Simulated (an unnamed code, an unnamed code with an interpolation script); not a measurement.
# G0W0 band structure of K2PdCl4 (P4/mmm), part 2 of 2

G0W0 gives levels on a mesh alone; what do the bands of K2PdCl4 (P4/mmm) look like between the points?

unnamed code; LDA, Wannier functions and G0W0, plane waves, PAW. Known limits of the many-body steps: not at the basis limit; no spin polarisation; d states lean on the start; no spin-orbit coupling; coarse k mesh.

So far. Step 2 (LDA bands): The gap is indirect, with the least direct gap 0.03 eV higher. Step 3 (Wannier functions (Cl:3p Pd:4d) on 4×4×8): Near the gap the model misses directly solved bands by 0.1 meV r.m.s. and by 1 meV at most in the window tested. This tests the starting bands, not the corrections carried with them.

**4. G0W0 at every point of the mesh: 2×2×4 mesh, 757 empty bands, screening to 140 eV, PAW set soft_1 files**

G0W0 replaces the xc potential by the self-energy, built once from these orbitals. Only a window of levels is corrected, while the sums run over the empty bands that the input names.

This step: G0W0 on LDA, plane waves, PAW; PAW set soft_1.

File input.yaml:

```yaml
crystal:
  lattice:
    - [7.0259, 0.0, 0.0]
    - [0.0, 7.0259, 0.0]
    - [0.0, 0.0, 4.0797]
  atoms:
    - { symbol: K, position: [0.0, 0.5, 0.5] }
    - { symbol: K, position: [0.5, 0.0, 0.5] }
    - { symbol: Pd, position: [0.0, 0.0, 0.0] }
    - { symbol: Cl, position: [0.23214, 0.23214, 0.0] }
    - { symbol: Cl, position: [0.76786, 0.23214, 0.0] }
    - { symbol: Cl, position: [0.76786, 0.76786, 0.0] }
    - { symbol: Cl, position: [0.23214, 0.76786, 0.0] }
kpoints:
  mp_grid: { grid: [2, 2, 4] }
hamiltonian:
  xc: lda
  pseudopotentials: { kind: paw, paw: { folder: soft_1 }, xc_functional: pbe }
scf:
  occupations: { method: fixed }
gw:
  n_empty_bands: 757
  ecut_chi: 140.0
  qp_bands: [v16, c1]
  screening: { model: contour_deformation }
```

Started as:

```bash
$ dft run input.yaml --threads 8 --pin off --max-ram 18432MiB --backend cpu --events-out ev --progress --plain --runs-dir out
```

Numbers of over 12 decimals in the logs are rounded to 6 here.

The program printed:

```text
[...]
Crystal: 7 atoms, lattice volume = 201.387 Å³
Basis set: ecut = 420 eV, 3945 PW (Γ)
Bands: 39, of which v1, the nominal top of the filled ones, is band 32 counted from 1 (31 counted from 0)
Symmetry: 16 space group operations
[...]
k-points: 9 of 16
[...]
SCF iter   1: F=—  HF=-14027.547910 eV  |F-HF|=—  |Δ(HF+E_count)|=         —  Δρ=6.58e-2  dr2=1.34e1  ethr=3.10e-3  ⟨swp⟩=5.0  Hψ=1261  notcnv=0  defer=37
[...]
SCF iter  10: F=-14022.993136 eV  HF=-14022.993136 eV  |F-HF|=1.89e-8  |Δ(HF+E_count)|=   2.46e-7  Δρ=2.27e-6  dr2=1.62e-8  ethr=1.56e-10  ⟨swp⟩=14.2  Hψ=1754  notcnv=0
SCF 1 converged in 10 iterations: F = -14022.993136 eV  dr2 = 1.62e-8
[...]
G₀W₀ screening: q 1/9
[... further progress lines ...]
SCF converged after 10 iterations
Free energy (F): -14022.993136 eV
[...]
Internal energy: -14022.993136 eV  (E = F + TS)
E sigma→0 (E₀):  -14022.993136 eV
Fermi energy:    2.499083 eV
[...]
--- Band table (eV; the first three rows and the last of 9) ---
  k-point 0: bands = [... 28 lower, 1.6305, 1.7096, 2.4185, 2.4185, 4.6954, 6.4816, 7.8306, 9.4373, ... 3 higher]
  k-point 1: bands = [... 28 lower, 1.8047, 1.9950, 2.2975, 2.2975, 4.7140, 7.3409, 7.9967, 8.6681, ... 3 higher]
  k-point 2: bands = [... 28 lower, 1.9121, 2.1939, 2.1939, 2.4221, 4.7328, 6.7954, 8.9647, 9.1515, ... 3 higher]
  k-point 8: bands = [... 28 lower, 2.1139, 2.1139, 2.2090, 2.4991, 4.0378, 7.6175, 9.4460, 9.9495, ... 3 higher]
--- G₀W₀: contour deformation, 7 samples at zero and on the imaginary axis and 2 off it, 16 q-points, 757 empty bands' worth ---
  eigenvalues of the whole cell's RPA ε∞ on this k-mesh (on a slab, of 1 + 4πα/V) = 2.3829, 2.9098, 2.9098; static W/v taken at q = 0 is 0.362084
  bands read: the sum over 789 bands ends inside a degenerate multiplet in 3 slots, whose members it reads at an even weight; the widest, k=2: bands 789 to 790 (counted from 1) at 1/2 each
  `?` marks the rows in doubt; gw_qp.tsv's column doubts and the gw_qp event give each row's grounds
    ik  band        ε_KS         Σx   Σc(E_QP)       V_xc       Z   E_QP_lin       E_QP  E_QP is
     0    17     -2.0149   -21.0811     3.7510   -16.4166  0.6576    -2.9821    -2.9284  root
     0    18     -1.7446   -25.1478     2.9348   -21.3929  0.6513    -2.4308    -2.5646  root ?
     0    19     -1.6265   -22.5678     4.4007   -17.0012  0.6883    -2.8703    -2.7924  root
     0    20     -0.4908   -20.1282     2.9179   -15.9082  0.6995    -1.7297    -1.7929  root
     0    21     -0.4908   -20.1282     2.9179   -15.9082  0.6995    -1.7297    -1.7929  root
     0    22      0.0508   -24.8233     4.1305   -19.4727  0.7198    -1.1761    -1.1693  root
     0    23      0.0508   -24.8233     4.1305   -19.4727  0.7198    -1.1761    -1.1693  root
     0    24      0.6660   -20.7407     3.1103   -16.2689  0.7381    -0.7864    -0.6955  root
     0    25      1.2256   -21.0594     2.6095   -17.1141  0.7578    -0.1564    -0.1102  root
     0    26      1.2256   -21.0594     2.6095   -17.1141  0.7578    -0.1564    -0.1102  root
     0    27      1.2527   -21.2198     2.9463   -16.8646  0.7500    -0.2190    -0.1562  root
     0    28      1.5608   -27.3674     4.0577   -22.2880  0.7399     0.5048     0.5390  root
     0    29      1.6305   -21.3572     2.7959   -17.1372  0.7613     0.1500     0.2066  root
     0    30      1.7096   -29.0321     4.2619   -23.7738  0.7385     0.6752     0.7132  root
     0    31      2.4185   -28.5648     3.9028   -23.5764  0.7490     1.3011     1.3329  root
[...]
1    18     -1.7287   -25.1872     2.9278   -21.4418  0.6393    -2.3998    -2.5462  root ?
     1    19     -1.4584   -23.2814     4.4216   -17.6934  0.7298    -2.7653    -2.6247  root ?
[...]
1    22     -0.1824   -23.9695     4.0851   -18.6436  0.7955    -1.5938    -1.4231  root ?
     1    23     -0.1824   -23.9695     4.0851   -18.6436  0.7955    -1.5938    -1.4231  root ?
[...]
2    18     -1.7116   -25.2328     2.9299   -21.4979  0.6348    -2.3755    -2.5165  root ?
     2    19     -1.2950   -24.0175     4.4499   -18.3983  0.7230    -2.5682    -2.4643  root ?
[...]
2    22     -0.4971   -18.8196     3.1991   -14.1461  0.6852    -1.8481    -1.9715  root ?
     2    23     -0.3992   -23.3647     4.0825   -18.0283  0.7498    -1.7862    -1.6532  root ?
     2    24     -0.3992   -23.3647     4.0825   -18.0283  0.7498    -1.7862    -1.6532  root ?
[...]
4    21     -0.2702   -23.2329     3.9618   -18.0282  0.7909    -1.6932    -1.5130  root ?
     4    22     -0.1719   -23.9872     4.0867   -18.6644  0.7906    -1.5660    -1.4080  root ?
[...]
5    17     -1.8700   -24.8016     3.0466   -20.9253  0.6795    -2.5916    -2.6997  root ?
[...]
5    19     -1.2205   -24.1613     4.4188   -18.6194  0.7255    -2.4533    -2.3436  root ?
     5    20     -0.5868   -22.4400     4.0313   -17.1600  0.7197    -1.9404    -1.8355  root ?
[...]
5    22     -0.4126   -23.2674     4.0792   -17.9385  0.7453    -1.7885    -1.6623  root ?
[...]
6    19     -1.1095   -24.8021     4.5254   -19.1531  0.7258    -2.3370    -2.2331  root ?
[...]
7    20     -0.2715   -23.1057     3.9097   -17.9546  0.7813    -1.6663    -1.5129  root ?
     7    21     -0.2715   -23.1057     3.9097   -17.9546  0.7813    -1.6663    -1.5129  root ?
[...]
8    20     -0.5904   -22.4196     4.0365   -17.1402  0.7185    -1.9363    -1.8332  root ?
     8    21     -0.5904   -22.4196     4.0365   -17.1402  0.7185    -1.9363    -1.8332  root ?
[...]
8    29      2.1139   -29.1491     4.1840   -23.9297  0.7418     1.0423     1.0785  root
     8    30      2.1139   -29.1491     4.1840   -23.9297  0.7418     1.0423     1.0785  root
     8    31      2.2090   -28.9463     3.9994   -23.8852  0.7498     1.1177     1.1474  root
     8    32      2.4991   -30.0347     3.9077   -25.1955  0.7525     1.5499     1.5675  root
     8    33      4.0378   -18.0620    -3.2133   -22.6545  0.7713     5.4402     5.4170  root
```

Run time: 4.4 min. Hardware: 8 threads of INTEL XEON PLATINUM 8581C at 2.10GHz (Emerald Rapids), shared host; peak memory 7.5 GiB; 29 min of CPU time.

Numbers from this step:

| Quantity | Value |
| --- | --- |
| bands summed | 789 |
| RPA ε∞ on this mesh (eigenvalues) | 2.383, 2.910, 2.910 |
| plane waves in the screening matrix | 759 |
| q-points in the mesh | 16 |
| G0W0 gap on the mesh | 3.664 eV |
| k of the valence top | -0.5, -0.5, -0.5 |
| k of the conduction bottom | -0.5, -0.5, 0 |
| starting gap on the mesh | 1.390 eV |
| Z at the valence top | 0.7525 |
| Z at the conduction bottom | 0.7757 |
| least direct G0W0 gap on the computed points | 3.850 eV |

The gap on the mesh goes from 1.39 eV to 3.66 eV, a correction of +2.27 eV. Between the two edge states, bare exchange in place of the xc potential would open the gap by 9.33 eV, and correlation takes back 7.06 eV.

**5. Interpolating the corrections**

A script adds the corrections, carried to the Wannier functions and back, to the LDA levels, along the path and on a 9×9×13 mesh.

| Item | Value |
| --- | --- |
| G0W0 gap over the zone | 3.664 eV |
| valence top at | A |
| conduction bottom at | M |
| starting gap over the zone | 1.39 eV |
| least direct G0W0 gap | 3.849 eV |
| G0W0 gap on the mesh | 3.664 eV |
| valence width, start | 4.557 eV |
| valence width, G0W0 | 4.496 eV |
| gap by a rigid shift | 3.664 eV |

Levels solved directly plus the interpolated quasiparticle correction. Limits: finite bands, cutoff and mesh; no spin polarisation; d states lean on the start; no spin-orbit coupling; coarse k mesh. Quasiparticle bands along the path, in eV, zero at the valence-band top of each set:

```
    point  band 29  band 30  band 31  band 32  band 33
        Γ    -1.03    -0.85    -0.23    -0.23     4.53
  halfway    -1.01    -0.71    -0.25    -0.21     4.37
        X    -1.00    -0.64    -0.26    -0.18     4.21
  halfway    -0.98    -0.46    -0.23    -0.19     3.92
        M    -0.97    -0.36    -0.20    -0.20     3.66
  halfway    -1.00    -0.56    -0.22    -0.22     4.13
        Γ    -1.03    -0.85    -0.23    -0.23     4.53
  halfway    -0.78    -0.56    -0.34    -0.34     4.55
        Z    -0.70    -0.44    -0.44    -0.07     4.57
  halfway    -0.62    -0.48    -0.43    -0.04     4.42
        R    -0.57    -0.52    -0.42    -0.02     4.28
  halfway    -0.51    -0.48    -0.45    -0.01     4.05
        A    -0.49    -0.49    -0.42     0.00     3.85
  halfway    -0.53    -0.47    -0.46    -0.03     4.23
        Z    -0.70    -0.44    -0.44    -0.07     4.57
jump to X    -1.00    -0.64    -0.26    -0.18     4.21
  halfway    -0.62    -0.51    -0.40    -0.31     4.25
        R    -0.57    -0.52    -0.42    -0.02     4.28
jump to M    -0.97    -0.36    -0.20    -0.20     3.66
  halfway    -0.50    -0.39    -0.36    -0.36     3.75
        A    -0.49    -0.49    -0.42     0.00     3.85
```

The same for LDA:

| point | band 29 | band 30 | band 31 | band 32 | band 33 |
| --- | --- | --- | --- | --- | --- |
| Γ | -0.87 | -0.79 | -0.08 | -0.08 | 2.20 |
| X | -0.90 | -0.53 | -0.10 | -0.02 | 1.90 |
| M | -0.87 | -0.20 | -0.03 | -0.03 | 1.39 |
| Γ | -0.87 | -0.79 | -0.08 | -0.08 | 2.20 |
| Z | -0.59 | -0.31 | -0.31 | -0.08 | 2.23 |
| R | -0.45 | -0.42 | -0.29 | -0.02 | 1.96 |
| A | -0.39 | -0.39 | -0.29 | 0.00 | 1.54 |
| Z | -0.59 | -0.31 | -0.31 | -0.08 | 2.23 |
| X | -0.90 | -0.53 | -0.10 | -0.02 | 1.90 |
| R | -0.45 | -0.42 | -0.29 | -0.02 | 1.96 |
| M | -0.87 | -0.20 | -0.03 | -0.03 | 1.39 |
| A | -0.39 | -0.39 | -0.29 | 0.00 | 1.54 |

Minima of the lowest conduction band, from levels solved directly at the displaced points, plus the interpolated correction; masses are left empty at degenerate points, on flat bands and where the interpolated correction rules the curvature; G0W0 masses are rough. Conduction valleys, by row:

| point | k (reciprocal lattice) | valleys in the zone | G0W0 level above the valence top (eV) | LDA level above the valence top (eV) | G0W0 principal masses (m_e) | LDA principal masses (m_e) |
| --- | --- | --- | --- | --- | --- | --- |
| M | -0.500 -0.500 0.000 | 1 | 3.664 | 1.39 | 0.629 0.629 5.230 | 0.667 0.667 6.436 |

Second differences of levels solved directly at the displaced points, plus the interpolated correction, at the quasiparticle band edges; no spin-orbit coupling; left empty where the band is flat or the interpolated correction rules the curvature. Effective masses, by row:

```
 carrier  point  Cartesian direction  band  LDA mass (m_e)  G0W0 mass (m_e)
    hole      A                  100    32           14.29             11.9
    hole      A                  010    32           14.29             11.9
    hole      A                  001    32           0.975            0.825
    hole      A                  110    32           14.33            11.93
    hole      A                  111    32           2.575            2.175
electron      M                  100    33           0.666            0.628
electron      M                  010    33           0.666            0.628
electron      M                  001    33           6.458            5.244
electron      M                  110    33           0.666            0.628
electron      M                  111    33           0.949            0.888
```

Wannier model on a dense mesh, Gaussian width 0.15 eV. Limits: finite bands, cutoff and mesh; no spin polarisation; d states lean on the start; no spin-orbit coupling; coarse k mesh. Table of density of states by energy, zero at the valence-band top of each set; read off at these points; values in states/eV/cell:

```csv
energy (eV),G0W0,LDA
-5.00,0,4.8e-5
-4.70,0.0839,0.442
-4.40,7.91,8.78
-4.30,11.6,9.18
-4.10,9.37,4.91
-3.70,0.820,4.72
-3.40,9.21,0.102
-3.10,12.4,6.95
-2.80,8.56,12.5
-2.50,6.07,10.2
-2.30,8.80,3.44
-2.20,7.75,2.82
-1.90,8.21,8.90
-1.80,9.10,8.10
-1.50,3.87,7.55
-1.20,0.601,6.36
-0.90,2.59,4.05
-0.60,8.96,5.15
-0.40,14.8,11.7
-0.30,13.1,14.0
0.00,1.86,6.01
0.30,0.00668,0.0188
0.60,0,0
1.00,0,4.2e-5
1.30,0,0.129
1.60,0,1.66
1.90,0,3.55
2.20,0,1.40
2.50,0,0.00843
2.80,0,0
3.20,0,0
3.50,0.0273,0
3.80,1.04,0
4.10,2.71,0
```

Corrections by starting level (eV, on the run's own energy scale, so only their differences matter):

| start | correction |
| --- | --- |
| -4.56 | −0.83 |
| -4.30 | −0.96 |
| -3.66 | −1.12 |
| -2.99 | −1.30 |
| -2.57 | −1.25 |
| -2.39 | −1.22 |
| -2.02 | −1.39 |
| -1.83 | −1.36 |
| -1.35 | −1.40 |
| -1.25 | −1.33 |
| -0.87 | −1.03 |
| -0.45 | −1.05 |
| -0.29 | −1.06 |
| -0.20 | −1.07 |
| 0.00 | −0.93 |
| 1.46 | +1.36 |
| 2.21 | +1.40 |

**6. LDA+SOC bands, for comparison**

The many-body steps leave out spin-orbit coupling, so its effect is taken from a two-component run, with twice the bands.

This step: DFT, LDA with spin-orbit coupling, plane waves, PAW; PAW set soft_1.

Changes to input.yaml since step 4:

```diff
@@ -15,11 +15,18 @@
   mp_grid: { grid: [2, 2, 4] }
+  band_path:
+    path:
+      - [[0.0, 0.0, 0.0], [0.0, 0.5, 0.0], [0.5, 0.5, 0.0], [0.0, 0.0, 0.0], [0.0, 0.0, 0.5], [0.0, 0.5, 0.5], [0.5, 0.5, 0.5], [0.0, 0.0, 0.5]]
+      - [[0.0, 0.5, 0.0], [0.0, 0.5, 0.5]]
+      - [[0.5, 0.5, 0.0], [0.5, 0.5, 0.5]]
+    npoints: 10
 hamiltonian:
   xc: lda
-  pseudopotentials: { kind: paw, paw: { folder: soft_1 }, xc_functional: pbe }
+  pseudopotentials: { kind: paw_fr, paw: { folder: soft_1 }, xc_functional: pbe }
 scf:
-  occupations: { method: fixed }
-gw:
-  n_empty_bands: 757
-  ecut_chi: 140.0
-  qp_bands: [v16, c1]
-  screening: { model: contour_deformation }
+  occupations: { method: fermi_dirac, width: 0.02 }
+  n_extra_bands: 12
+magnetization:
+  noncollinear: true
+  spin_orbit: true
+output:
+  eigenvalues: true
```

The program printed:

```text
[...]
non-collinear run that drives no moment, with spin-orbit: no starting moment large enough to seed its density (crystal.atoms[].spin), no starting occupations that ask for one, no magnetisation constraint and no magnetic field, so the semilocal B_xc is pinned to zero
Crystal: 7 atoms, lattice volume = 201.387 Å³
Basis set: ecut = 420 eV, 3945 PW (Γ)
Bands: 76, of which v1, the nominal top of the filled ones, is band 64 counted from 1 (63 counted from 0)
Symmetry: 16 space group operations + 16 with time reversal
[...]
k-points: 9 of 16
Projection manifold: j_resolved (fully-relativistic pseudo-atomic orbitals)
[...]
SCF iter   1: F=—  HF=-14029.624992 eV  |F-HF|=—  |Δ(HF+E_count)|=         —  Δρ=6.57e-2  dr2=1.33e1  dr2_m=0.00e0 (ungated)  ethr=3.10e-3  |M|=0.00e0 ∫|m|=0.00e0 μB  |m|>n=0.0e0 m-floor=0.0e0 τ_xc=0.0e0  β_m=0.30  ⟨swp⟩=10.8  Hψ=1964  notcnv=0  defer=6
[...]
spin=Noncollinear: Resta preconditioning applied to the charge; magnetization (m_x, m_y, m_z) channels mix plain (no charge-response kernel on spin).
SCF iter   2: F=—  HF=-14026.811287 eV  |F-HF|=—  |Δ(HF+E_count)|=    2.81e0  Δρ=3.42e-2  dr2=3.49e0  dr2_m=0.00e0 (ungated)  ethr=3.10e-3  |M|=0.00e0 ∫|m|=0.00e0 μB  |m|>n=0.0e0 m-floor=0.0e0 τ_xc=0.0e0  β_m=0.41  ⟨swp⟩=3.9  Hψ=737  notcnv=0  defer=58
[...]
SCF iter  10: F=-14025.069862 eV  HF=-14025.069862 eV  |F-HF|=1.56e-8  |Δ(HF+E_count)|=   1.83e-7  Δρ=2.24e-6  dr2=1.39e-8  dr2_m=0.00e0 (ungated)  ethr=1.56e-10  |M|=0.00e0 ∫|m|=0.00e0 μB  |m|>n=0.0e0 m-floor=0.0e0 τ_xc=0.0e0  ⟨swp⟩=19.7  Hψ=1667  notcnv=0
SCF 1 converged in 10 iterations: F = -14025.069862 eV  dr2 = 1.39e-8
[...]
SCF converged after 10 iterations
Magnetization: |M| = 0.0000 μB,  M = (+0.0000, +0.0000, +0.0000) μB
Absolute magnetization: 0.0000 μB (∫|m|)
  site 0: m = (+0.0000, +0.0000, +0.0000) μB, |m| = 0.0000 μB  (R = 1.33 Å)
  site 1: m = (+0.0000, +0.0000, +0.0000) μB, |m| = 0.0000 μB  (R = 1.33 Å)
  site 2: m = (+0.0000, +0.0000, +0.0000) μB, |m| = 0.0000 μB  (R = 0.95 Å)
  site 3: m = (+0.0000, +0.0000, +0.0000) μB, |m| = 0.0000 μB  (R = 0.95 Å)
  site 4: m = (+0.0000, +0.0000, +0.0000) μB, |m| = 0.0000 μB  (R = 0.95 Å)
  site 5: m = (+0.0000, +0.0000, +0.0000) μB, |m| = 0.0000 μB  (R = 0.95 Å)
  site 6: m = (+0.0000, +0.0000, +0.0000) μB, |m| = 0.0000 μB  (R = 0.95 Å)
Free energy (F): -14025.069862 eV
[...]
Internal energy: -14025.069862 eV  (E = F + TS)
E sigma→0 (E₀):  -14025.069862 eV
Fermi energy:    3.241816 eV
[...]
--- Band table (eV; the first three rows and the last of 9) ---
  k-point 0: bands = [... 60 lower, 2.3820, 2.3820, 2.4910, 2.4910, 4.7006, 4.7006, 6.4822, 6.4822, ... 8 higher]
  k-point 1: bands = [... 60 lower, 2.3163, 2.3163, 2.3778, 2.3778, 4.7191, 4.7191, 7.3402, 7.3402, ... 8 higher]
  k-point 2: bands = [... 60 lower, 2.2859, 2.2859, 2.5034, 2.5034, 4.7378, 4.7378, 6.7906, 6.7906, ... 8 higher]
  k-point 8: bands = [... 60 lower, 2.3025, 2.3025, 2.5570, 2.5570, 4.0463, 4.0463, 7.6098, 7.6098, ... 8 higher]
```

Wall time 22 s (8 threads); peak memory 2.4 GiB; 2.8 min of CPU time.

This step gave:

```yaml
filled_bands: 64
gap: 1.334 eV
valence_top_at: M
conduction_bottom_at: M
least_direct_gap: 1.334 eV
```

The gap stands −0.06 eV against LDA, and the valence top moves to (0.500, 0.500, 0.000).

**7. Outcome**

```yaml
lda_gap: 1.39 eV
g0w0_gap_over_the_zone: 3.66 eV, indirect
least_direct_g0w0_gap_in_the_model: 3.85 eV
with_the_spin_orbit_change: 3.61 eV
gw_settings: 2×2×4 mesh, 757 empty bands, screening to 140 eV, PAW set soft_1 files
known_limits: not at the basis limit; no spin polarisation; d states lean on the start; no spin-orbit coupling; coarse k mesh
```

The Wannier model follows the LDA bands to under 1 meV r.m.s. near the gap. The G0W0 gap over the zone is 3.66 eV, indirect, from A to M; on the mesh alone it is 3.66 eV, nearly the same. The valence width in the model goes from 4.56 eV to 4.50 eV. At the band edge the lightest electron mass is 0.67 m_e at the start and 0.63 m_e in G0W0; the G0W0 masses rest on corrections from the 2×2×4 mesh alone and are rough. LDA+SOC gives a gap of 1.33 eV on the same path, a spin-orbit change of −0.06 eV that would bring the G0W0 gap to 3.61 eV. Bands and cutoff are finite, so the gap is not at the basis limit. The miss can reach some tenths of an eV and take either sign; the mesh is an error of its own. Above the frozen window of the model the interpolated levels need not meet the computed ones, even at points of the mesh. The 2×2×4 mesh is coarse for this cell (its supercell is 14 Å along the shortest edge). The RPA ε∞ on it, from the LDA start, is 2.38 and 2.91; such meshes misread the long-range screening, most where the gap is narrow. The runs have no spin polarisation. For a closed low-spin shell that is the natural state; where a d or f shell is open it is a constraint, and the gap is then not the crystal's own. With d states at the gap, one-shot GW leans hard on its start.

[Paths, hosts, dates, memory and timing lines, banners, echoed tables and standing remarks are left out of the program output.]

[Logs are printed without paths, hosts, clocks, repeated set-up lines and the standing remarks that a program may print on its own settings, such as how far it seeks lower states.]

[Runs of the session that timed out or met a known fault of the program may be left out.]

[Hosts, paths, dates, database ids (printed as entryN), source tags and the programs' standing remarks are cut or masked in the printed files.]
